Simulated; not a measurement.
## Quasi-harmonic thermodynamics of AgI (F-43m)

Wanted: α(T), C_P(T) and B(T) of AgI in the quasi-harmonic approximation.

Program: an electronic-structure code. Level of theory: DFT RPBE, scalar-relativistic, plane waves, PAW. Results are calculated unless marked as measured.

The database entry behind the starting cell differs from later determinations by our own check (about 0.3 % short), so it need not match the best structure at ambient conditions.

**1. The starting structure**

Symmetry: F-43m, No. 216, cubic system. The conventional cell has a = 6.473 Å, b = 6.473 Å, c = 6.473 Å, α = 90.00°, β = 90.00°, γ = 90.00°. Ag has 4 I at 2.80 Å nearest. Nearest to I lie 4 Ag at 2.80 Å. Farther neighbours and most contacts between anions are not listed.

**2. Probe on a coarse mesh**

Before spending time, one coarse run tells the gap and the pressure of the starting cell.

input.yaml

```yaml
crystal:
  lattice:
    - [0.0, 3.2365, 3.2365]
    - [3.2365, 0.0, 3.2365]
    - [3.2365, 3.2365, 0.0]
  atoms:
    - { symbol: Ag, position: [0.0, 0.0, 0.0] }
    - { symbol: I, position: [0.25, 0.25, 0.25] }
kpoints:
  mp_grid: { grid: [6, 6, 6] }
hamiltonian:
  xc: rpbe
scf:
  occupations: { method: gaussian, width: 0.1 }
output:
  forces: true
  stress: true
  eigenvalues: true
```

Run with:

```bash
dft run input.yaml --threads 4 --pin off --max-ram 8192MiB --backend cpu --events-out ev --progress --plain --runs-dir out
```

Numbers of over 12 decimals in the logs are rounded to 6 here.

Output:

```text
Engine: dft, aarch64-unknown-linux-gnu
Pseudopotentials: kind: paw
Pseudopotential: Ag, paw, valence charge 19, recommended cutoff 420 eV (normal), Ag.paw
Pseudopotential: I, paw, valence charge 17, recommended cutoff 420 eV (normal), I.paw
Functional definition: RPBE
  parameter kappa = 0.804
  parameter beta = 0.066725
  exchange = rpbe_x(kappa = kappa, mu = beta*pi^2/3)
  correlation = pbe_c(beta = beta)
Crystal: 2 atoms, lattice volume = 67.804 Å³
Basis set: ecut = 420 eV, 1363 PW (Γ), exchange–correlation on 64×64×64 points (8 copies of the dense FFT grid, shifted against one another)
Bands: 22, of which v1, the nominal top of the filled ones, is band 18 counted from 1 (17 counted from 0)
Symmetry: 24 space group operations
Space group: F-43m (ITA 216), of the structure as read, at distance tolerance 4.1e-5 Å
k-points: 16 of 216 (time reversal used)
Non-local potential: Ag, projectors of the file, l = 0: 3, l = 1: 2, l = 2: 2, l = 3: 1
Non-local potential: I, projectors of the file, l = 0: 2, l = 1: 2, l = 2: 2, l = 3: 2
PAW form: soft (Blöchl's): semilocal exchange-correlation on the pseudo side does not see the compensation charge
PAW frozen core: Ag, regenerated for the run's functional, and the local potential with it (the file was generated under x = pbe(κ = 0.804, μ = 0.219515), c = pbe(β = 0.066725))
PAW frozen core: I, regenerated for the run's functional, and the local potential with it (the file was generated under x = pbe(κ = 0.804, μ = 0.219515), c = pbe(β = 0.066725))
PAW one-centre angular grid: Ag, 590 points (default); XC on 64 Gauss nodes
PAW one-centre angular grid: I, 590 points (default); XC on 64 Gauss nodes
Initial density: superposition of atomic densities (neutral atoms: chi_scale 0, normalization atom), corrected by the library's trained network
Initial wavefunctions: pseudopotential atomic-orbital guess
Functional: x = rpbe, c = pbe(β = 0.066725)
SCF iter   1: F=—  HF=-15121.142918 eV  |F-HF|=—  |Δ(HF+E_count)|=         —  Δρ=3.09e-3  dr2=7.01e-3  ethr=1.77e-3  ⟨swp⟩=6.6  Hψ=1739  notcnv=0
preconditioner: auto → none  [insulator: Δε(μ)=1.558 eV  Ē_g=9.834 eV  σ=0.100 eV  W_gap=1.00  n_scr=14 (ndim 8)  ℏωp=19.1 eV  f_vac=0.216  D(μ)=0.00/eV (n_scr^D=0)  ε∞_Penn≈4.8]
SCF iter   2: F=—  HF=-15121.142312 eV  |F-HF|=—  |Δ(HF+E_count)|=   6.06e-4  Δρ=2.00e-3  dr2=2.14e-3  ethr=1.95e-5  ⟨swp⟩=2.1  Hψ=768  notcnv=0
SCF iter   3: F=—  HF=-15121.141750 eV  |F-HF|=—  |Δ(HF+E_count)|=   5.62e-4  Δρ=4.80e-4  dr2=8.32e-5  ethr=5.93e-6  ⟨swp⟩=2.1  Hψ=503  notcnv=0
SCF iter   4: F=—  HF=-15121.141829 eV  |F-HF|=—  |Δ(HF+E_count)|=   7.93e-5  Δρ=1.33e-4  dr2=8.30e-6  ethr=2.31e-7  ⟨swp⟩=2.1  Hψ=500  notcnv=0
SCF iter   5: F=—  HF=-15121.141840 eV  |F-HF|=—  |Δ(HF+E_count)|=   1.03e-5  Δρ=2.85e-5  dr2=2.97e-7  ethr=2.31e-8  ⟨swp⟩=2.0  Hψ=496  notcnv=0
SCF iter   6: F=-15121.141840 eV  HF=-15121.141840 eV  |F-HF|=2.60e-9  |Δ(HF+E_count)|=   3.70e-7  Δρ=4.60e-6  dr2=1.16e-8  ethr=2.78e-10  ⟨swp⟩=6.9  Hψ=1606  notcnv=0
SCF 1 converged in 6 iterations: F = -15121.141840 eV  dr2 = 1.16e-8
  greatest PAW one-centre occupation: 1.000 electrons in one spin orbital (limit 2), on the Ag atom at site 0 (counted from 0), in its partial waves of l = 0
SCF converged after 6 iterations
Free energy (F): -15121.141840 eV
Harris-Foulkes:  -15121.141840 eV  (|F-HF|=2.60e-9)
Internal energy: -15121.141840 eV  (E = F + TS)
E sigma→0 (E₀):  -15121.141840 eV
Fermi energy:    7.850099 eV
--- Per-component energies (eV) ---
  E_band       = -770.675500
  E_kinetic    = 717.556545
  E_local      = -5489.364335  (includes V_loc(G=0)·N_el)
  E_nonlocal   = -9.827472
  E_hartree    = 2602.195090
  E_xc         = -312.493103
  E_vxc        = -361.961720  (∫ρ·V_xc dr)
  E_paw        = -8738.028306  (= ΣΔE_a)
  E_vpaw       = -831.472247  (= ΣTr[D̂ρ^β])
  E_aug_tail   = 0.000281  (compensation charges beyond the density's cutoff)
  E_ewald      = -3891.008651
  E_core_change = -0.171889  (= ΣΔE_core)
  E_smearing   = -0.000000  (= −TS)
  E_closure    = 0.000000  (closes the sum)
  Σ components = -15121.141840   (vs F -15121.141840, Δ=0.00e0)
--- Forces (eV/Å), atoms counted from 1 ---
  atom   1  Ag     0.00000000     0.00000000     0.00000000
  atom   2  I     -0.00000000     0.00000000    -0.00000000
  max |Σ_I F_I| component: 1.22e-17 eV/Å
--- Stress (GPa, compression-positive) ---
        4.132856      -0.000000      -0.000000
        0.000000       4.132856       0.000000
       -0.000000       0.000000       4.132856
  P = ⅓ Tr σ = 4.1329 GPa (41.329 kbar)
--- Band table (eV; the first three rows and the last of 16) ---
  k-point 0: bands = [... 14 lower, 3.9853, 7.0792, 7.0792, 7.0792, 8.6139, 12.9105, 12.9105, 12.9105]
  k-point 1: bands = [... 14 lower, 3.9806, 6.0675, 6.8911, 6.8911, 9.4673, 12.7131, 13.1905, 13.1905]
  k-point 2: bands = [... 14 lower, 3.9939, 4.7670, 6.5303, 6.5303, 9.9656, 13.4395, 13.4395, 13.5847]
  k-point 15: bands = [... 14 lower, 4.2475, 4.2479, 5.0327, 5.4128, 11.6405, 11.8156, 14.5306, 14.7453]
```

The job ended after 1.2 s (4 threads of Arm Neoverse V1, shared host; peak memory 0.34 GiB).

Numbers from this step:

```
pressure          : 4.133 GPa
gap on the k-mesh : 1.535 eV
volume per atom   : 33.90 Å³
```

The start is under 4.1 GPa at this level and looks like an insulator or semiconductor on this mesh.

**3. Finding the static equilibrium**

The vibrations must be taken about the equilibrium of this functional, not about the starting cell, so the structure is relaxed.

input.yaml, the sections that differ from step 2:

```yaml
kpoints:
  mp_grid: { grid: [8, 8, 8] }
scf:
  occupations: { method: gaussian, width: 0.02 }
relax:
  adjacent_minimum: "off"
  f_tol: 0.005
  max_steps: 80
  cell: { stress_tol: 0.05 }
# crystal, hamiltonian, output: as in step 2
```

Output:

```text
[...]
Crystal: 2 atoms, lattice volume = 67.804 Å³
Basis set: ecut = 420 eV, 1363 PW (Γ), exchange–correlation on 64×64×64 points (8 copies of the dense FFT grid, shifted against one another)
Bands: 22, of which v1, the nominal top of the filled ones, is band 18 counted from 1 (17 counted from 0)
Symmetry: 24 space group operations
[...]
k-points: 29 of 512 (time reversal used)
[...]
SCF iter   1: F=—  HF=-15121.143905 eV  |F-HF|=—  |Δ(HF+E_count)|=         —  Δρ=3.11e-3  dr2=7.08e-3  ethr=1.77e-3  ⟨swp⟩=6.8  Hψ=3202  notcnv=0
[...]
SCF iter   6: F=-15121.142713 eV  HF=-15121.142713 eV  |F-HF|=3.31e-9  |Δ(HF+E_count)|=   3.48e-7  Δρ=4.25e-6  dr2=1.21e-8  ethr=2.78e-10  ⟨swp⟩=6.9  Hψ=2884  notcnv=0
SCF 1 converged in 6 iterations: F = -15121.142713 eV  dr2 = 1.21e-8
[...]
relax step   1: F+E_penalty+E_count = -15121.14271252 eV  Δ(F+E_penalty+E_count) = +0.000e0 eV  max|allowed force component| = 4.626e-17 eV/Å  Δτ_max = 0.0000 Å  P = +4.124 GPa  Ω = 67.804 Å³  (6 SCF iters, dr2 threshold 1.00e-7 eV, accepted)
Crystal: 2 atoms, lattice volume = 78.211 Å³
Basis set: ecut = 420 eV, 1471 PW (Γ), exchange–correlation on 64×64×64 points (8 copies of the dense FFT grid, shifted against one another)
[...]
iter 1 solved again at ethr=6.13e-5 eV; its pass at ethr=3.10e-3 eV (dr2=2.21e-2 eV) is discarded
[...]
SCF iter   6: F=-15121.257800 eV  HF=-15121.257799 eV  |F-HF|=2.49e-7  |Δ(HF+E_count)|=   5.63e-6  Δρ=1.11e-5  dr2=6.54e-8  ethr=5.56e-10  ⟨swp⟩=5.9  Hψ=3353  notcnv=0
SCF 2 converged in 6 iterations: F = -15121.257800 eV  dr2 = 6.54e-8
[...]
relax step   2: F+E_penalty+E_count = -15121.25779973 eV  Δ(F+E_penalty+E_count) = -1.151e-1 eV  max|allowed force component| = 2.718e-17 eV/Å  Δτ_max = 0.0000 Å  P = +0.044 GPa  Ω = 78.211 Å³  energy of the carried Pulay correction = -1.963e-3 eV  (6 SCF iters, dr2 threshold 2.00e-7 eV, accepted)
Basis set: ecut = 420 eV, 1471 PW (Γ), exchange–correlation on 72×72×72 points (8 copies of the dense FFT grid, shifted against one another)
[...]
SCF iter  10: F=-15121.259125 eV  HF=-15121.259125 eV  |F-HF|=3.64e-12  |Δ(HF+E_count)|=  6.88e-10  Δρ=1.57e-8  dr2=2.71e-13  ethr=1.00e-12  ⟨swp⟩=6.0  Hψ=3445  notcnv=0
SCF 3 converged in 10 iterations: F = -15121.259125 eV  dr2 = 2.71e-13
relax step   3: F+E_penalty+E_count = -15121.25912455 eV  Δ(F+E_penalty+E_count) = -1.325e-3 eV  max|allowed force component| = 2.718e-17 eV/Å  Δτ_max = 0.0000 Å  P = +0.032 GPa  Ω = 78.211 Å³  stress off target by 3.22e-2 GPa  SCF on the basis re-selected at this cell (its energy is not comparable with the rows above)  (10 SCF iters)
basis re-selected at this cell: Δ(F+E_penalty+E_count) = -1.325e-3 eV, ΔP = -0.012 GPa vs the last step (what re-selecting the basis moved, of the pressure what is left beyond the Pulay correction that the steps carried, after the strain that the cell walked since its last selection, with what the two solves' SCF thresholds leave and, on support functions, any second-order correction that the steps lacked; it is no measure of the basis error at this ecutwfc). The dense FFT grid was sized anew with the basis: this SCF ran on 36×36×36 points, the steps before it on 32×32×32, so part of this shift can come from that change (see relax.cell in the input reference). [rest of the remark cut]
SCF converged after 10 iterations
Free energy (F): -15121.259125 eV
[...]
Internal energy: -15121.259125 eV  (E = F + TS)
E sigma→0 (E₀):  -15121.259125 eV
Fermi energy:    5.869331 eV
[...]
--- Stress (GPa, compression-positive) ---
        0.032173      -0.000000       0.000000
       -0.000000       0.032173      -0.000000
       -0.000000      -0.000000       0.032173
  P = ⅓ Tr σ = 0.0322 GPa (0.322 kbar)
--- Band table (eV; the first three rows and the last of 29) ---
  k-point 0: bands = [... 14 lower, 2.5481, 5.0957, 5.0957, 5.0957, 6.6426, 11.1666, 11.1666, 11.1666]
  k-point 1: bands = [... 14 lower, 2.5460, 4.5621, 5.0136, 5.0136, 7.1531, 10.9566, 11.3096, 11.3096]
  k-point 2: bands = [... 14 lower, 2.5474, 3.7101, 4.8200, 4.8200, 7.7925, 11.0168, 11.5553, 11.5553]
  k-point 28: bands = [... 14 lower, 2.7441, 2.7605, 3.5029, 3.8243, 9.6039, 10.6800, 11.6492, 12.5452]
--- Relaxed structure (2 steps of the walk, 2 accepted, 1 SCFs on fresh bases) ---
  F+E_penalty+E_count = -15121.25912455 eV   max|allowed force component| = 2.718e-17 eV/Å   (the final SCF, on the basis selected at the relaxed cell)
  cell:  # Å, volume = 78.2111 Å³
    - [0, 3.394268, 3.394268]
    - [3.394268, 0, 3.394268]
    - [3.394268, 3.394268, 0]
  atoms:
    - { symbol: Ag, position: [0, 0, 0] }
    - { symbol: I, position: [0.25, 0.25, 0.25] }
```

Wall time 7 s (4 threads); peak memory 0.44 GiB; 21 s of CPU time.

Relaxation path:

```
step  energy less that of the first step (eV)  largest force component (eV/Å)  pressure (GPa)  volume (Å³)
   1                                   0.0000                          0.0000            4.12        67.80
   2                                  -0.1151                          0.0000            0.04        78.21
  3*                                  -0.1164                          0.0000            0.03        78.21
```

Relaxation steps marked * repeat the geometry before them on a plane-wave basis chosen anew for their cell, so energy and pressure can jump there.

The run keeps the 24 symmetry operations that it works with, so distortions that break them were not tested.

```
conventional cell, symmetrised  before  after   change
                         a (Å)   6.473  6.789   +4.9 %
                         b (Å)   6.473  6.789   +4.9 %
                         c (Å)   6.473  6.789   +4.9 %
              volume (Å³/atom)   33.90  39.11  +15.3 %
```

Final coordinates:

```cif
data_structure
_symmetry_space_group_name_H-M 'P 1'
_symmetry_Int_Tables_number 1
_cell_length_a 4.8002
_cell_length_b 4.8002
_cell_length_c 4.8002
_cell_angle_alpha 60.000
_cell_angle_beta 60.000
_cell_angle_gamma 60.000
_cell_volume 78.21
loop_
_atom_site_label
_atom_site_type_symbol
_atom_site_fract_x
_atom_site_fract_y
_atom_site_fract_z
_atom_site_occupancy
Ag1 Ag 0.00000 0.00000 0.00000 1
I2 I 0.25000 0.25000 0.25000 1
```

This step gave:

| Quantity | Value |
| --- | --- |
| pressure | 0.03217 GPa |
| gap on the k-mesh | 1.547 eV |
| volume per atom | 39.11 Å³ |

The relaxation ends with a pressure of 0.03 GPa.

(Part 1 of 3 ends here.)

[Logs are printed without paths, hosts, clocks, repeated set-up lines and the standing remarks that a program may print on its own settings, such as how far it seeks lower states.]

[Hosts, paths, dates, database ids (printed as entryN), source tags and the programs' standing remarks are cut or masked in the printed files.]

[A step with changed settings may run another functional than the one named; its input shows which.]
